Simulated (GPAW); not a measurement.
**Cost against accuracy in the optics of TiO2 (model structure)**

How far do the settings move the optical read-outs of TiO2 (model structure)? The structure is a model built here, which may or may not match a known phase. The cell given below was relaxed beforehand with the unnamed code.

Main program and level: GPAW 26.7.0; DFT, revPBE, plane-wave PAW (GPAW data sets), scalar-relativistic, RPA, optical limit.

**1. Set-up**

The cell holds 3 atoms: 1 Ti and 2 O. Cell: a = 3.005 Å, b = 3.005 Å, c = 18.803 Å, α = 90.0°, β = 90.0°, γ = 120.0°. All S replaced by O in a single layer of TiS2. Vacuum lies along c.

Coordinates:

```xyz
3
Lattice="3.0052 0.0000 0.0000 -1.5026 2.6026 0.0000 0.0000 0.0000 18.8032" Properties=species:S:1:pos:R:3
Ti    0.0000    0.0000    9.4016
O     1.5026    0.8675   10.3705
O     0.0000    1.7350    8.4327
```

**2. Bands for the response**

The response needs many more empty bands than the density does.

This step: DFT, revPBE, plane-wave PAW (GPAW data sets), scalar-relativistic, bands at fixed density (GPAW 26.7.0).

The input, nscf.py:

```python
from ase.dft.bandgap import bandgap
from gpaw import GPAW, FermiDirac

calc = GPAW('gs.gpw').fixed_density(kpts={'size': (24, 24, 1), 'gamma': True}, nbands=34, convergence={'bands': 28},
                                    occupations=FermiDirac(0.001), txt='nscf.txt')
print('gap (eV)', bandgap(calc, output=None)[0])
print('direct gap (eV)', bandgap(calc, direct=True, output=None)[0])
calc.write('full.gpw', mode='all')
```

Run with:

```bash
> OMP_NUM_THREADS=1 python nscf.py
```

Numbers of over 12 decimals in the logs are rounded to 6 here.

Log:

```text
Diagonalizing LCAO Hamiltonian
Converting LCAO to pw mode
convergence criteria:
- Maximum integral of absolute [eigenst]ate change: 4e-08 eV^2 / valence electron
maximum number of iterations: 150

SCF iterations
|iter     |      energy | eigst |  dens |
|iter:   1||             | +2.61 |       |
|iter:   2||             | +1.26 |       |
|iter:   3||             | -0.09 |       |
[...]
|iter:   7||             | -5.42 |       |
|iter:   8||             | -6.54 |       |
|iter:   9||             | -7.46c|       |
SCF steps: 9
  __  _  _
 | _ |_)|_||  |
 |__||  | ||/\| - 26.7.0

Versions:
  Python: 3.12.14
  ASE:    3.29.0
  Numpy:  2.5.5
  Scipy:  1.18.1
  Libxc:  7.0.0

Input parameters:
  mode=PW(ecut=450.000000),
  convergence={'bands': 28},
  gpts=array([15, 15, 96]),
  kpts=MonkhorstPack(size=(24, 24, 1), gamma=True),
  maxiter=150,
  nbands=34,
  occupations=Occupations(name='fermi-dirac', width=0.001, fixmagmom=False),
  parallel={},
  xc=XC(name='revPBE')

--- standard output ---
gap (eV) 2.699010
direct gap (eV) 2.876524
```

It took 2.8 min on 1 thread of Arm Neoverse V2, shared host; peak memory 0.55 GiB.

This step gave:

| Item | Value |
| --- | --- |
| gap on the k-mesh | 2.699 eV |
| direct gap on the mesh | 2.877 eV |

**3. Dielectric function, RPA**

Local fields let the induced charge screen the field inside the cell, which as a rule lowers ε, most along directions where the density is uneven.

This step: DFT, revPBE, plane-wave PAW (GPAW data sets), scalar-relativistic, RPA, optical limit (GPAW 26.7.0).

The input, df.py:

```python
from gpaw.response.df import DielectricFunction

df = DielectricFunction('full.gpw', frequencies={'type': 'nonlinear', 'domega0': 0.03, 'omega2': 8},
                        ecut=50,
                        eta=0.15,
                        nbands=28,
                        truncation='2D',
                        txt='df.txt')
for direction in ['x', 'z']:
    df.get_polarizability(xc='RPA', direction=direction, filename=f'df_{direction}.csv')
```

Run with:

```bash
> OMP_NUM_THREADS=1 python df.py
```

Log:

```text
Using integrator: PointIntegrator
NonLinearFrequencyDescriptor(from 0.000 to 75.754 eV, 514 points)
Nonperiodic BCs:  [False False  True]
Using integrator: PointIntegrator
NonLinearFrequencyDescriptor(from 0.000 to 75.754 eV, 514 points)
Nonperiodic BCs:  [False False  True]

Calculating chi0 body with:
    Ground state adapter containing:
    Number of spins: 1
    Number of kpoints: 576
    Number of irreducible kpoints: 157
    Number of completely occupied states: 12
    Number of partially occupied states: 12

    Linear response parametrization:
    q_c: [0.0, 0.0, 0.0]
[...]
Calculating chi0 optical extensions with:
    Ground state adapter containing:
    Number of spins: 1
    Number of kpoints: 576
    Number of irreducible kpoints: 157
    Number of completely occupied states: 12
    Number of partially occupied states: 12

    Linear response parametrization:
    Number of frequency points: 514
    Planewave cutoff: 50.0
    Number of bands: 28
    Number of planewaves: 123
    Broadening (eta): 0.15
Integrating chi0 head and wings.

Symmetries of q_c:
    Direct symmetries (Uq -> q): 2
    Indirect symmetries (TUq -> q): 2
In total 4 allowed symmetries.

157 groups of equivalent kpoints. 72.743056% reduction.

Integral kind: spectral function wings
```

The job ended after 28 s (1 thread; peak memory 0.62 GiB).

Read-outs, printed or worked out from the files:

* static polarisability along x: 1.925 Å
* strongest absorbance peak: 6.996 eV
* peak absorbance: 13.79 %

Values under the direct gap are tails of Lorentzian lines. Absorbance of the free sheet, E ∥ x against photon energy; read off at these points:

```csv
photon energy (eV),"absorbance of the free sheet, E ∥ x (%)"
0.00,0
0.50,0.00383
1.00,0.0169
1.50,0.0454
2.00,0.110
2.50,0.324
3.00,2.12
3.50,4.00
4.00,4.79
4.38,8.46
4.50,8.02
5.00,6.96
5.50,7.51
6.00,10.9
6.50,11.8
7.00,13.8
7.50,9.29
7.79,10.4
8.00,7.84
8.50,5.22
9.00,3.96
```

The most distinct maxima of the absorbance of the free sheet, E ∥ x lie at 4.38 and 6.99 eV, the highest at 6.99 eV. 

**4. Broadening, 0.02 eV**

The broadening is typed; it stands in for lifetimes and for the finite mesh, and it sets peak heights.

The input, df.py:

```python
from gpaw.response.df import DielectricFunction

df = DielectricFunction('full.gpw', frequencies={'type': 'nonlinear', 'domega0': 0.03, 'omega2': 8},
                        ecut=50,
                        eta=0.02,
                        nbands=28,
                        truncation='2D',
                        txt='df.txt')
for direction in ['x']:
    df.get_polarizability(xc='RPA', direction=direction, filename=f'df_{direction}.csv')
```

Run with:

```bash
> OMP_NUM_THREADS=1 python df.py
```

Log:

```text
Using integrator: PointIntegrator
NonLinearFrequencyDescriptor(from 0.000 to 75.754 eV, 514 points)
Nonperiodic BCs:  [False False  True]
Using integrator: PointIntegrator
NonLinearFrequencyDescriptor(from 0.000 to 75.754 eV, 514 points)
Nonperiodic BCs:  [False False  True]

Calculating chi0 body with:
    Ground state adapter containing:
    Number of spins: 1
    Number of kpoints: 576
    Number of irreducible kpoints: 157
    Number of completely occupied states: 12
    Number of partially occupied states: 12

    Linear response parametrization:
    q_c: [0.0, 0.0, 0.0]
[...]
Calculating chi0 optical extensions with:
    Ground state adapter containing:
    Number of spins: 1
    Number of kpoints: 576
    Number of irreducible kpoints: 157
    Number of completely occupied states: 12
    Number of partially occupied states: 12

    Linear response parametrization:
    Number of frequency points: 514
    Planewave cutoff: 50.0
    Number of bands: 28
    Number of planewaves: 123
    Broadening (eta): 0.02
Integrating chi0 head and wings.

Symmetries of q_c:
    Direct symmetries (Uq -> q): 2
    Indirect symmetries (TUq -> q): 2
In total 4 allowed symmetries.

157 groups of equivalent kpoints. 72.743056% reduction.

Integral kind: spectral function wings
```

Wall time 27 s (1 thread); peak memory 0.62 GiB.

This step gave:

| Quantity | Value |
| --- | --- |
| static polarisability along x | 1.926 Å |

The sum runs over mesh points 0.10 Å⁻¹ apart with no interpolation, so peaks are partly noise of the mesh and static values carry its error.

The absorbance of the free sheet has structure finer than the step of the table below, so its rows give means over 0.25 eV, whole bins alone (the curve runs from 0 to 9.22 eV). Peaks (eV: height): base run 4.380: 8.46, 6.985: 13.8; broadening, 0.02 eV 4.334: 12.7, 4.934: 8.49, 5.416: 10.0, 5.969: 14.9, 6.441: 13.7, 7.041: 18.0, 7.847: 15.1.

The runs together. Absorbance of the free sheet against photon energy; means over each step:

```
photon energy (eV)  base run (%)  broadening, 0.02 eV (%)
              0.25       0.00102                   1.4e-4
              0.50       0.00393                   5.3e-4
              0.75       0.00908                  0.00121
              1.00        0.0170                  0.00228
              1.25        0.0287                  0.00384
              1.50        0.0457                  0.00612
              1.75        0.0712                  0.00956
              2.00         0.112                   0.0150
              2.25         0.182                   0.0248
              2.50         0.334                   0.0470
              2.75         0.834                    0.273
              3.00          2.10                     2.29
              3.25          3.36                     4.04
              3.50          4.09                     4.11
              3.75          4.64                     5.13
              4.00          4.93                     3.87
              4.25          7.35                     8.88
              4.50          7.94                     9.17
              4.75          6.84                     6.13
              5.00          6.88                     7.42
              5.25          6.81                     5.92
              5.50          7.40                     8.04
              5.75          7.84                     5.66
              6.00          10.7                     13.0
              6.25          11.2                     11.3
              6.50          11.8                     12.3
              6.75          12.8                     13.7
              7.00          13.6                     15.8
              7.25          11.5                     11.5
              7.50          9.44                     8.24
              7.75          9.98                     11.8
              8.00          7.93                     7.48
              8.25          5.54                     4.24
              8.50          5.20                     5.09
              8.75          4.62                     4.28
              9.00          3.98                     3.46
```

The static polarisability hardly moves (1.925 to 1.926 Å), at about the same cost with the bands' step included (this step alone took 27 s, against 28 s). The two runs hold different numbers of directions, so their times don't compare closely.

**5. Tetrahedron sum**

Tetrahedron integration interpolates energies linearly between mesh points.

df.py: that of step 4 with these lines changed.

```diff
@@ -4,5 +4,6 @@
                         ecut=50,
-                        eta=0.02,
+                        eta=0.15,
                         nbands=28,
                         truncation='2D',
+                        integrationmode='tetrahedron integration',
                         txt='df.txt')
```

Run with:

```bash
> OMP_NUM_THREADS=1 python df.py
```

Log:

```text
Using integrator: TetrahedronIntegrator
NonLinearFrequencyDescriptor(from 0.000 to 75.754 eV, 514 points)
Nonperiodic BCs:  [False False  True]
Using integrator: TetrahedronIntegrator
NonLinearFrequencyDescriptor(from 0.000 to 75.754 eV, 514 points)
Nonperiodic BCs:  [False False  True]

Calculating chi0 body with:
    Ground state adapter containing:
    Number of spins: 1
    Number of kpoints: 576
    Number of irreducible kpoints: 157
    Number of completely occupied states: 12
    Number of partially occupied states: 12

    Linear response parametrization:
[...]
157 groups of equivalent kpoints. 72.743056% reduction.

Calculating chi0 optical extensions with:
    Ground state adapter containing:
    Number of spins: 1
    Number of kpoints: 576
    Number of irreducible kpoints: 157
    Number of completely occupied states: 12
    Number of partially occupied states: 12

    Linear response parametrization:
    Number of frequency points: 514
    Planewave cutoff: 50.0
    Number of bands: 28
    Number of planewaves: 123
    Broadening (eta): 0.15
Integrating chi0 head and wings.

Symmetries of q_c:
    Direct symmetries (Uq -> q): 2
    Indirect symmetries (TUq -> q): 2
In total 4 allowed symmetries.

157 groups of equivalent kpoints. 72.743056% reduction.
```

The job ended after 57 s (1 thread; peak memory 0.62 GiB).

Read-outs, printed or worked out from the files:

- static polarisability along x: 1.897 Å
- strongest absorbance peak: 6.920 eV
- peak absorbance: 13.72 %

The tetrahedron sum gives smoother curves; where it departs from the point sum, at least one of the two isn't converged on this mesh.

The runs together. Absorbance of the free sheet against photon energy; read off at these points:

| photon energy (eV) | base run (%) | tetrahedron sum (%) |
| --- | --- | --- |
| 0.00 | 0 | 0 |
| 0.50 | 0.00383 | 0.00363 |
| 1.00 | 0.0169 | 0.0159 |
| 1.50 | 0.0454 | 0.0421 |
| 2.00 | 0.110 | 0.0993 |
| 2.50 | 0.324 | 0.263 |
| 3.00 | 2.12 | 1.53 |
| 3.50 | 4.00 | 4.05 |
| 4.00 | 4.79 | 4.81 |
| 4.38 | 8.46 | 8.33 |
| 4.50 | 8.02 | 7.87 |
| 5.00 | 6.96 | 6.99 |
| 5.50 | 7.51 | 7.78 |
| 6.00 | 10.9 | 11.4 |
| 6.50 | 11.8 | 12.2 |
| 6.93 | 13.7 | 13.7 |
| 7.00 | 13.8 | 13.5 |
| 7.50 | 9.29 | 9.03 |
| 7.79 | 10.4 | 10.3 |
| 8.00 | 7.84 | 7.63 |
| 8.50 | 5.22 | 5.15 |
| 9.00 | 3.96 | 4.04 |

The static polarisability goes from 1.92 to 1.90 Å and the strongest peak goes from 7.00 to 6.92 eV, at about the same cost with the bands' step included (this step alone took 57 s, against 28 s). The two runs hold different numbers of directions, so their times don't compare closely.

**6. One more variant**

In this try the input is made faulty on purpose, to show what that does.

The input, df.py:

```python
from gpaw.response.df import DielectricFunction

df = DielectricFunction('full.gpw', frequencies={'type': 'nonlinear', 'domega0': 0.03, 'omega2': 8},
                        ecut=1,
                        eta=0.15,
                        nbands=28,
                        truncation='2D',
                        txt='df.txt')
for direction in ['x']:
    df.get_polarizability(xc='RPA', direction=direction, filename=f'df_{direction}.csv')
```

Run with:

```bash
> OMP_NUM_THREADS=1 python df.py
```

Log:

```text
Using integrator: PointIntegrator
NonLinearFrequencyDescriptor(from 0.000 to 75.754 eV, 514 points)
Nonperiodic BCs:  [False False  True]
Using integrator: PointIntegrator
NonLinearFrequencyDescriptor(from 0.000 to 75.754 eV, 514 points)
Nonperiodic BCs:  [False False  True]

Calculating chi0 body with:
    Ground state adapter containing:
    Number of spins: 1
    Number of kpoints: 576
    Number of irreducible kpoints: 157
    Number of completely occupied states: 12
    Number of partially occupied states: 12

    Linear response parametrization:
    q_c: [0.0, 0.0, 0.0]
    Number of frequency points: 514
    Planewave cutoff: 1.0
    Number of bands: 28
    Number of planewaves: 3
    Broadening (eta): 0.15

Integrating chi0 body.

Symmetries of q_c:
    Direct symmetries (Uq -> q): 2
    Indirect symmetries (TUq -> q): 2
In total 4 allowed symmetries.

157 groups of equivalent kpoints. 72.743056% reduction.

Integral kind: spectral function

Calculating chi0 optical extensions with:
    Ground state adapter containing:
    Number of spins: 1
    Number of kpoints: 576
    Number of irreducible kpoints: 157
    Number of completely occupied states: 12
    Number of partially occupied states: 12

    Linear response parametrization:
    Number of frequency points: 514
    Planewave cutoff: 1.0
    Number of bands: 28
    Number of planewaves: 3
    Broadening (eta): 0.15
Integrating chi0 head and wings.

Symmetries of q_c:
    Direct symmetries (Uq -> q): 2
    Indirect symmetries (TUq -> q): 2
In total 4 allowed symmetries.

157 groups of equivalent kpoints. 72.743056% reduction.

Integral kind: spectral function wings
```

It took 23 s on 1 thread; peak memory 0.28 GiB.

The run finished. A setting was moved off its sound value on purpose, so it serves as a test and not as the result.

The fault put into the input: a local-field cutoff so low that hardly any G vector is left.

The cure is to go back to the base run's input.

The static polarisability goes from 1.92 to 1.95 Å and the strongest peak hardly moves (6.996 to 6.986 eV), at about the same cost with the bands' step included (this step alone took 23 s, against 28 s).

The runs together. Table of absorbance of the free sheet by photon energy; read off at these points:

```csv
photon energy (eV),sound run (%),this run (%)
0.250,9.4e-4,9.7e-4
0.500,0.00383,0.00395
0.750,0.00896,0.00924
1.000,0.0169,0.0174
1.250,0.0284,0.0294
1.500,0.0454,0.0470
1.750,0.0706,0.0735
2.000,0.110,0.115
2.250,0.179,0.189
2.500,0.324,0.345
2.750,0.777,0.841
3.000,2.12,2.32
3.250,3.41,3.71
3.500,4.00,4.27
3.750,4.67,4.77
4.000,4.79,4.94
4.250,7.48,7.59
4.380,8.46,8.31
4.500,8.02,7.72
4.750,6.76,6.48
5.000,6.96,6.66
5.250,6.66,6.38
5.500,7.51,7.19
5.750,7.55,7.56
6.000,10.9,11.1
6.250,11.1,11.0
6.500,11.8,11.7
6.750,12.8,13.0
7.000,13.8,14.1
7.250,11.4,11.6
7.500,9.29,9.54
7.750,10.2,10.4
7.788,10.4,10.5
8.000,7.84,7.63
8.250,5.44,5.32
8.500,5.22,5.23
8.750,4.61,4.69
9.000,3.96,4.08
```

**7. Local-field cutoff, 15 eV**

Local fields come from the short-wavelength part of the response; the cutoff sets how many plane waves describe it.

The input, df.py:

```python
from gpaw.response.df import DielectricFunction

df = DielectricFunction('full.gpw', frequencies={'type': 'nonlinear', 'domega0': 0.03, 'omega2': 8},
                        ecut=15,
                        eta=0.15,
                        nbands=28,
                        truncation='2D',
                        txt='df.txt')
for direction in ['z']:
    df.get_polarizability(xc='RPA', direction=direction, filename=f'df_{direction}.csv')
```

Run with:

```bash
> OMP_NUM_THREADS=1 python df.py
```

Log:

```text
Using integrator: PointIntegrator
NonLinearFrequencyDescriptor(from 0.000 to 75.754 eV, 514 points)
Nonperiodic BCs:  [False False  True]
Using integrator: PointIntegrator
NonLinearFrequencyDescriptor(from 0.000 to 75.754 eV, 514 points)
Nonperiodic BCs:  [False False  True]

Calculating chi0 body with:
    Ground state adapter containing:
    Number of spins: 1
    Number of kpoints: 576
    Number of irreducible kpoints: 157
    Number of completely occupied states: 12
    Number of partially occupied states: 12

    Linear response parametrization:
    q_c: [0.0, 0.0, 0.0]
[...]
Calculating chi0 optical extensions with:
    Ground state adapter containing:
    Number of spins: 1
    Number of kpoints: 576
    Number of irreducible kpoints: 157
    Number of completely occupied states: 12
    Number of partially occupied states: 12

    Linear response parametrization:
    Number of frequency points: 514
    Planewave cutoff: 15.0
    Number of bands: 28
    Number of planewaves: 11
    Broadening (eta): 0.15
Integrating chi0 head and wings.

Symmetries of q_c:
    Direct symmetries (Uq -> q): 2
    Indirect symmetries (TUq -> q): 2
In total 4 allowed symmetries.

157 groups of equivalent kpoints. 72.743056% reduction.

Integral kind: spectral function wings
```

Elapsed: 23 s, on 1 thread; peak memory 0.28 GiB.

The local-field cutoff is low, so local fields may not be converged.

(Continued in part 2 of 2.)

[Machine, clock and banner lines and Python warnings are left out of the logs.]

[Logs are printed without paths, hosts, clocks, repeated set-up lines and the standing remarks that a program may print on its own settings, such as how far it seeks lower states.]

[Hosts, paths, dates, database ids (printed as entryN), source tags and the programs' standing remarks are cut or masked in the printed files.]
